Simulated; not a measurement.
# V_Mg-F_O (−2) in a 54-atom cell of MgO (Fm-3m), part 2 of 2

Aim: the structure, spin and electronic states of V_Mg-F_O in MgO (Fm-3m) with charge −2. The model is a cell of 54 host atoms with 1 site emptied and F put on another atom's site.

Plane-wave PAW DFT, r2SCAN; relaxation and single points of a defect supercell at fixed charge in a uniform background.

So far: The structure; Relaxing the atoms, r2SCAN.

## Step 3: Single point on the relaxed structure

Level of this step: plane-wave PAW DFT, r2SCAN; single point of a charged defect supercell on the structure relaxed with r2SCAN; PAW set soft_1.

Defect states can disperse in a cell of this size, so the energy is taken again at a 2×2×2 shifted mesh, on the relaxed structure. This run also reports how far each state near the gap is spread, and the spin density at the nuclei.

The sampling is now a 2×2×2 shifted mesh.

File qm2_M1.point/input.yaml:

```yaml
crystal:
  checkpoint: "../qm2_M1.relax.run"
  host: checkpoint
total_charge: -2
basis:
  ecutwfc: 500
  xc_grid: 2
hamiltonian:
  xc: r2scan
  pseudopotentials: { kind: paw, paw: { folder: soft_1 } }
kpoints:
  mp_grid: { grid: [2, 2, 2], shift: [0.5, 0.5, 0.5] }
magnetization:
  spin_polarized: true
  initial_magnetization: 1
  spin_locking: { lock_magnetization: hard }
scf:
  occupations: { method: fermi_dirac, width: 0.01 }
  max_iter: 100
output:
  forces: true
  eigenvalues: true
  charged_corrections:
    epsilon: 3.24
    static_epsilon: 10.37
    defect_position: [0.583333, 0.583333, 0.416667]
  eigenstates: { localisation: true }
  populations: true
  efg: {}
  band_densities: [{ bands: [v1, v1] }, { bands: [c1, c1] }]
  write_density: true
  write_potential: true
  volumetric_format: npy
  elf: true
checkpoint:
  read: "../qm2_M1.relax.run"
  write: "../qm2_M1.point.run"
  compress: false
  write_wavefunctions: false
  write_every: 100000
```

Started as:

```console
> dft run input.yaml --threads 8 --pin off --max-ram 15073MiB --backend cpu --events-out ev --progress --plain --runs-dir out
```

Numbers of over 12 decimals in the logs are rounded to 6 here.

The program printed:

```text
[...]
Warning: at least one further symmetry operation maps every atom of the structure, as the run holds it, onto an atom to within 3.50e-5 (fractional), and is not used: no operation is sought that the atoms, as the run holds them, miss by more than 2.00e-5, [...]
[...]
crystal.checkpoint: the structure is that of <dir>, a `relax` run, at its step 5: its result, under r2scan at a charge of -2 e; 53 atoms read, 0 with a starting moment; crystal.structure_sha256 for this input is
[...]
Crystal: 53 atoms, lattice volume = 502.776 Å³
Basis set: ecut = 500 eV, 12675 PW (Γ), exchange–correlation on 144×144×144 points (8 copies of the dense FFT grid, shifted against one another)
Bands: 266, of which v1, the nominal top of the filled ones, is band 213 counted from 1 (212 counted from 0)
Symmetry: 1 space group operations
[...]
k-points: 4 of 8 (time reversal used)
[...]
Stability of the state it starts from, as read at its close in the collinear treatment: not read, because the mixer in use, unlike msr1, does not test its closes by its own steps (another_mixer); its run was given moments
Starting moments: Σ|m| = 1 μB on 53 of 53 sites; this step starts from the density that it was given
[...]
SCF iter  10: F=-65741.961706 eV  HF=-65741.961706 eV  |F-HF|=1.41e-9  |Δ(HF+E_count)|=   1.35e-8  Δρ=7.98e-7 (↑7.98e-7 ↓7.84e-7)  dr2=1.00e-8  dr2_τ=1.52e-10  dr2_m=1.26e-10  M=1.000 μB ∫|m|=1.015 μB  ethr=1.15e-11  ⟨swp⟩=7.0  Hψ=10379  notcnv=0
SCF 1 converged in 10 iterations: F = -65741.961706 eV  dr2 = 1.00e-8
[...]
this state was not tested for a lower state beside it, because the mixer in use, unlike msr1, does not test its closes by its own steps (another_mixer; see scf.mixing.algorithm and scf.lower_state_search)
SCF converged after 10 iterations
Magnetization: 1.0000 μB (213.0000 up, 212.0000 down)
Absolute magnetization: 1.0150 μB (∫|ρ↑−ρ↓|, with the PAW one-centre terms)
[...]
Per-site moments (μB) at R_I (Å): [(0.00257143, 0.818180), (0.010762, 0.864774), (0.00526576, 0.864875), [... 50 left out ...]
Free energy (F): -65741.961706 eV
[...]
Internal energy: -65741.961706 eV  (E = F + TS)
E sigma→0 (E₀):  -65741.961706 eV
Fermi energy:    13.787765 (↑ 14.529065, ↓ 10.444067) eV
[...]
--- Forces (eV/Å), atoms counted from 1 ---
  atom   1  Mg    -0.00668389    -0.00666794     0.01224282
  atom   2  O     -0.01178512    -0.01149078    -0.01657405
  [... 25 atoms left out ...]
  atom  28  F     -0.00631712    -0.00586272     0.03688319
  [... 3 atoms left out ...]
  atom  32  O      0.00493177     0.00175307     0.04084590
  atom  33  Mg    -0.00416600     0.05751203    -0.00781918
  atom  34  O     -0.02014764    -0.01044102     0.02633041
  atom  35  Mg    -0.05181829     0.00824917    -0.00577667
  [... 8 atoms left out ...]
  atom  44  O      0.00254572     0.00528745     0.04082971
  atom  45  Mg     0.05675552    -0.00405220    -0.00781168
  atom  46  O     -0.01114052    -0.01982183     0.02743019
  atom  47  Mg     0.00787089    -0.05147817    -0.00674484
  [... 4 atoms left out ...]
  atom  52  Mg    -0.01036618    -0.00973407    -0.02388922
  [... 1 atom left out ...]
  max |Σ_I F_I| component: 1.89e-2 eV/Å
--- PAW observables at the nuclei: V_zz in 10²¹ V/m², potentials from the cell's mean, atoms counted from 1 ---
  [... 54 lines on atoms farther from the defect left out ...]
  atom  28  F  V_zz =    -3.098636   η = 0.0139   by run symmetry: allowed
            electrostatic potential = -738.443781 V   contact ρ = 3127.880746 e/Å³   contact ρ_s (e/Å³): all electrons +1.990434, valence +2.017723
  [... 6 lines on atoms farther from the defect left out ...]
  atom  32  O  V_zz =    -2.363419   η = 0.2083   by run symmetry: allowed
[...]
atom  33  Mg V_zz =    +1.297541   η = 0.5588   by run symmetry: allowed
[...]
atom  34  O  V_zz =    -2.364955   η = 0.2213   by run symmetry: allowed
[...]
atom  35  Mg V_zz =    +1.293398   η = 0.5339   by run symmetry: allowed
[...]
atom  44  O  V_zz =    -2.363700   η = 0.2086   by run symmetry: allowed
[...]
atom  45  Mg V_zz =    +1.298089   η = 0.5585   by run symmetry: allowed
[...]
atom  46  O  V_zz =    -2.364576   η = 0.2212   by run symmetry: allowed
[...]
atom  47  Mg V_zz =    +1.293878   η = 0.5352   by run symmetry: allowed
[...]
atom  52  Mg V_zz =    -0.499745   η = 0.3680   by run symmetry: allowed
[...]
--- Charged-cell corrections in eV (Makov–Payne, q = -2.000 e, ε = 3.240 of the electrons, 10.370 with the ions) ---
[...]
E_corr1          = +3.228629  (monopole, q²α_M/2εL)
  F Makov-Payne    = n/a  (the rows are of the electrons' constant alone; dft place-levels tells what screens the charge)
[...]
--- Band table (eV; the first three rows and the last of 8) ---
[...]
[... further k-points left out ...]
--- Löwdin populations: 53 sites ---
  site symbol       q [e]    m [muB]
     0     Mg      8.4502     0.0111
     1      O      7.4389     0.0134
  [... 25 atoms left out ...]
    27      F      7.7754     0.0098
  [... 3 atoms left out ...]
    31      O      7.4501     0.0138
    32     Mg      8.4672     0.0407
    33      O      7.4503     0.0137
    34     Mg      8.4683     0.0420
  [... 8 atoms left out ...]
    43      O      7.4501     0.0138
    44     Mg      8.4672     0.0407
    45      O      7.4503     0.0137
    46     Mg      8.4683     0.0420
  [... 4 atoms left out ...]
    51     Mg      8.4570     0.0191
  [... 1 atom left out ...]
  spilling = 0.008759 (of n_electrons = 425.000000)
--- Band densities, each state counted as filled ---
  window                                       electrons  max residual (eV)  cut levels
  bands: [v1, v1]                    1.000000 + 1.000000             1.6e-4           0
  bands: [c1, c1]                    1.000000 + 1.000000             1.7e-4           0
```

The job ended after 93 s (8 threads of Arm Neoverse V1, shared host; peak memory 6.1 GiB; 12 min of CPU time).

Under r2SCAN at a 2×2×2 shifted mesh the largest force component on this structure is 0.06 eV/Å.

From eigenstates.tsv, first k-point; energies on the run's zero. The participation number counts the atoms that a state is spread over, of 53; bands count from 0.

| spin | band | energy (eV) | occupation | participation | largest share on | share |
| --- | --- | --- | --- | --- | --- | --- |
| down | 206 | 7.040 | 1.00 | 13.7 | O34 | 0.11 |
| down | 207 | 7.045 | 1.00 | 23.6 | O32 | 0.06 |
| down | 208 | 7.210 | 1.00 | 10.5 | O50 | 0.18 |
| down | 209 | 7.435 | 1.00 | 8.8 | O32 | 0.21 |
| down | 210 | 7.486 | 1.00 | 7.1 | O50 | 0.32 |
| down | 211 | 7.493 | 1.00 | 8.4 | O46 | 0.22 |
| down | 212 | 13.380 | 0.00 | 50.9 | F28 | 0.04 |
| down | 213 | 15.288 | 0.00 | 46.2 | F28 | 0.06 |
| down | 214 | 15.826 | 0.00 | 37.8 | F28 | 0.09 |
| down | 215 | 16.108 | 0.00 | 46.4 | O30 | 0.05 |
| down | 216 | 16.129 | 0.00 | 46.2 | O10 | 0.03 |
| up | 207 | 7.017 | 1.00 | 23.6 | O32 | 0.06 |
| up | 208 | 7.186 | 1.00 | 10.4 | O50 | 0.18 |
| up | 209 | 7.408 | 1.00 | 8.8 | O32 | 0.21 |
| up | 210 | 7.463 | 1.00 | 6.9 | O50 | 0.33 |
| up | 211 | 7.466 | 1.00 | 8.3 | O46 | 0.22 |
| up | 212 | 13.283 | 1.00 | 50.3 | F28 | 0.04 |
| up | 213 | 15.189 | 0.00 | 44.2 | F28 | 0.07 |
| up | 214 | 15.712 | 0.00 | 38.6 | F28 | 0.09 |
| up | 215 | 16.017 | 0.00 | 46.1 | O30 | 0.05 |
| up | 216 | 16.045 | 0.00 | 46.0 | O10 | 0.03 |
| up | 217 | 16.131 | 0.00 | 45.6 | O53 | 0.05 |

Löwdin populations of the atoms near the centre, and their excess over far atoms of the same element, which can also hold differences between inequivalent host sites (the log counts sites from 0):

```csv
atom,distance from the centre (Å),electrons,excess
F28,1.15,7.775,-
Mg35,2.39,8.468,0.007
Mg47,2.39,8.468,0.007
Mg33,2.40,8.467,0.006
Mg45,2.40,8.467,0.006
O34,2.46,7.450,0.008
O46,2.46,7.450,0.008
O32,2.46,7.450,0.008
```

The atoms' spheres hold 0.43 of the 1 μB, none over 0.02 μB.

Contact couplings A = (2/3) μ0 ge μB gN μN ρs / (2S h), for each element's most abundant magnetic isotope:

```
atom  isotope  distance from the centre (Å)  contact spin density (e/Å³)  A (MHz)
 F28      19F                          1.15                         1.99   1241.0
 O30      17O                          3.13                         1.15   -102.9
 O22      17O                          3.75                         1.10    -98.7
 O10      17O                          3.75                         1.10    -98.7
 O26      17O                          3.14                         1.10    -98.6
 O24      17O                          3.75                         1.06    -95.1
 O12      17O                          3.75                         1.06    -95.1
 O40      17O                          3.14                         1.05    -94.2
 O16      17O                          3.14                         1.05    -94.1
  O6      17O                          5.26                        0.880    -79.1
```

Spin density in the ac plane at fractional y = 0.583, through the centre.

Ten even steps from '_' (-0.33 × 1e-3 e/Å³) to '@' (7.28 × 1e-3 e/Å³), each cell a mean:
```
--::----==------------++**++++==--::....::::------
--::::::--======--::::--++****++--::......::--==--
::..____..--====::..____::==++++--..______..--==--
::____..__..--==::____......--==--..__....__..----
--..__----__..----..__----__..----::__..--..__::--
::..__..--____::----..__::____::::::..__....__..::
::::..______..--======::______..::::....______..::
::::::::::::--++****##**++--::::::....::......::::
::::::--==++**%%%%%%@@@@@@##++==--......::--------
::....::--**%%@@@@%%##%%@@@@##++--..__....--======
::..____..==##@@%%++----++####**--..______..--====
--..__::....++@@@@++____..--++++==..__....__::--==
--..__----__::##@@##::____..--++==::____..__..::--
--::..__..__..==##@@**::____::====--..________..::
::--::..____..::++##@@##==----====--::..______....
::::----::..::----==##@@%%**++====--::::........::
::::::--==----------==##@@%%##++==--::::::::::::::
::....::--======::....--**####++--::......::::::::
..______..--====::______..==++++--..______..::::::
..____..__..--==::____::....--==--..________..::::
::..__::::__..----..__::--__..----..____..____..::
::..____..____::----..__..____..::..__________..::
::::....____..::::----::..__..........________....
::::--::::..::::::--======--::--::............::::
```
Columns run along a (8.9 Å), rows up along c (8.9 Å).

Electrostatic potential energy in the ac plane at fractional y = 0.583, through the centre. With pseudopotentials it is smooth inside the atoms' cores, unlike the true potential.

Ten even steps from '_' (-17 eV) to '@' (15 eV), each cell a mean:
```
++==++##%%%%%%##**----**##%%%%%%##++==++##%%%%%%##
%%####%%%%%%%%%%%%##**##%%%%%%%%%%%%####%%%%%%%%%%
%%%%%%%%%%%%%%%%%%%%%%##%%%%%%%%%%%%%%##%%%%%%%%%%
%%%%**==##%%%%%%%%%%##==**%%%%%%%%%%%%++++%%%%%%%%
##%%##::--##%%########----**%%####%%%%++::++%%####
==**##**==####**==++####++**##**++++##%%****##**==
__..++%%%%%%##++....++##%%%%%%++..__--##%%%%%%**::
____--##%%%%%%**--__--**%%%%%%**::____++%%%%%%##==
==::==**%%%%%%%%**====**##%%%%%%**--::++##%%%%%%##
########%%%%%%%%%%######%%%%%%%%%%##**####%%%%%%%%
%%%%####%%%%%%%%%%%%####%%%%@@@@@@%%%%%%%%%%%%%%%%
%%%%**==**%%%%%%%%%%##++##@@@@@@@@@@@@##**%%%%%%%%
##%%##----##%%########++++%%@@@@@@@@@@%%++**%%####
==**%%##++####**++**######%%@@@@@@@@@@@@%%%%%%**==
__::**%%%%%%##++::::++##%%@@@@@@@@@@@@@@@@@@%%**..
____==##%%%%%%**::__--**%%%%@@@@@@@@@@@@@@@@%%##--
==--++##%%%%%%##**====**##%%@@@@@@@@@@@@@@@@@@%%##
########%%%%%%%%%%##**##%%%%@@@@@@@@@@@@@@@@@@%%%%
%%%%##%%%%%%%%%%%%%%####%%%%%%%%@@@@@@@@@@@@@@%%%%
%%%%**==**%%%%%%%%%%##==++%%%%%%%%@@@@%%%%@@%%%%%%
##%%**::--############==--**%%##**##%%##++##%%##**
--**##**++####++==++####++####**----**##**####**--
__..**%%%%%%##==____++##%%%%%%**..__::**%%%%%%**..
____==##%%%%%%**..__..**%%%%%%##--____++##%%%%##==
```
Columns run along a (8.9 Å; values clipped at the 3rd and 97th percentile), rows up along c (8.9 Å).

ELF in the ac plane at fractional y = 0.583, through the centre. It is the smooth field of the valence electrons, not physical close to the nuclei.

Ten even steps from '_' (0.02) to '@' (0.82), each cell a mean:
```
____________________________________________..____
..::----..______..::::::::______..::----::..______
--##%%%%**::____::**%%%%**--..__..++%%%%##==..____
--##@@@@@@**::__::**@@@@@@##--__..++%%@@@@%%++..__
..**@@@@@@%%==____==@@@@@@@@**..__--##@@@@@@##::__
__..**@@@@@@++______++@@@@@@**..____--%%@@@@%%::__
::....**%%%%++......__==%%%%**....::__::##%%##::..
::::__..--==--..__..____--==--__..::::__..====..__
__..______....____________....______..____________
..::::::..________..::..__________..::::::..______
--##%%%%**::____..==****==..____..==##%%##++::____
--##@@@@@@**::__..==%%@@%%==..____==%%@@@@%%++..__
..**@@@@@@@@++..__::##@@@@##--____::**@@@@@@##::__
__..**@@@@@@++..____--##%%##==______--##@@@@##::__
::....**%%%%==......__::++++--________--**##**....
::::__..--==--__..::______..____________..----..__
__________________________________________________
..::----..______..::----::..______::----::________
==##%%%%**::____::**%%%%##==..__..==####**--..__..
--%%@@@@@@**::__::**@@@@@@##--__..==%%@@@@##==____
..**@@@@@@%%==____==%%@@@@@@**____::##@@@@@@**..__
__..**@@@@@@==______==%%@@@@**..____::##@@@@##::__
::....**%%%%==__..::__==##%%**....::..::##%%##::..
::::__..--==::__..::..__::==--____::::__::====::__
```
Columns run along a (8.9 Å), rows up along c (8.9 Å).

From the caveats of place-levels on the r2SCAN run of this state at a 2×2×2 shifted mesh, each cut to its opening words:

- charge −2 (1 μB): it parts from the run at its places by a charge that spreads by about 2.5 Å along one vector (1.3 Å or more is wide), by its potential at epsilon 3.24, taken [...]
- charge −2 (1 μB): a band-filling correction moves a carrier to the host's band edge, which changes its energy by -1.532 eV
- charge −2 (1 μB): its alignment with the host at atomic sites is doubtful: the cell is too small to show whether the defect's potential has decayed: take a larger one
- charge −2 (1 μB): the far atoms show a dipole or second moment of the defect's charge, for which the correction takes or leaves out 2.464 eV: further moments aren't read, and [...]
- charge −2 (1 μB): its moments are held at its close (magnetization.spin_locking), by a field of 0.408 eV a Bohr magneton, and its energy and levels are of the state that this [...]
- charge −2 (1 μB): flagged: stability check not made

## Step 4: Results

```yaml
charge: −2
total_moment: 1.00 μB, locked in the input
energy_gained_in_the_first_finished_relaxation_of_this_state_as_set_up: 2.50 eV, from the randomly displaced start
largest_displacement_from_the_ideal_sites: 0.13 Å
atoms_nearest_to_the_centre: F 1.15, Mg 2.39, Mg 2.39, Mg 2.40, Mg 2.40, O 2.46, O 2.46, O 2.46, O 2.46 Å
states_at_the_filling_edge: highest filled above lowest empty
```

At charge −2 the cell relaxes by 2.50 eV from its start (a figure that depends in part on that start) in its first finished relaxation; after the last one (r2SCAN) atoms stand up to 0.13 Å from the ideal sites. place-levels (r2SCAN) holds charge −2 at 1 μB, and puts (−1/−2) at 5.72 eV (with band filling) above the valence top, with a gap of 5.68 eV. The energy fell by 2.495 eV from the randomly displaced start; against the sites as typed, O34 ends farthest off, by 0.13 Å, once the mean shift is taken out. Against a neutral run at the same places, place-levels reads the difference in charge as wide (2.54 Å where it is widest against the cell, wide from 1.26 Å); the carrier so read can be that of either run. Under r2SCAN at a 2×2×2 shifted mesh, the highest filled level lies above the lowest empty one, over k-points or spin channels, under a smearing of 0.01 eV. Under r2SCAN at a 2×2×2 shifted mesh, the place-levels run that reads this state adds a band-filling term of -1.53 eV, which it does where it finds carriers beyond a band edge of the host. Under r2SCAN the spin or a carrier reads as spread out; as far as it is, those hyperfine couplings shrink as the cell grows and aren't those of a centre alone. What this leaves open: the images are only 8.9 Å apart; r2SCAN makes the gap too small and tends to spread out bound carriers.

[Logs are printed without paths, hosts, clocks, repeated set-up lines and the standing remarks that a program may print on its own settings, such as how far it seeks lower states.]

[Hosts, paths, dates, database ids (printed as entryN), source tags and the programs' standing remarks are cut or masked in the printed files.]

[A defect's name tells the site on which it was built; relaxed atoms can leave that site.]

[For some hosts the program warned that the k-mesh of the response run may be too coarse for force constants and the static dielectric constant; such warnings are not shown here.]
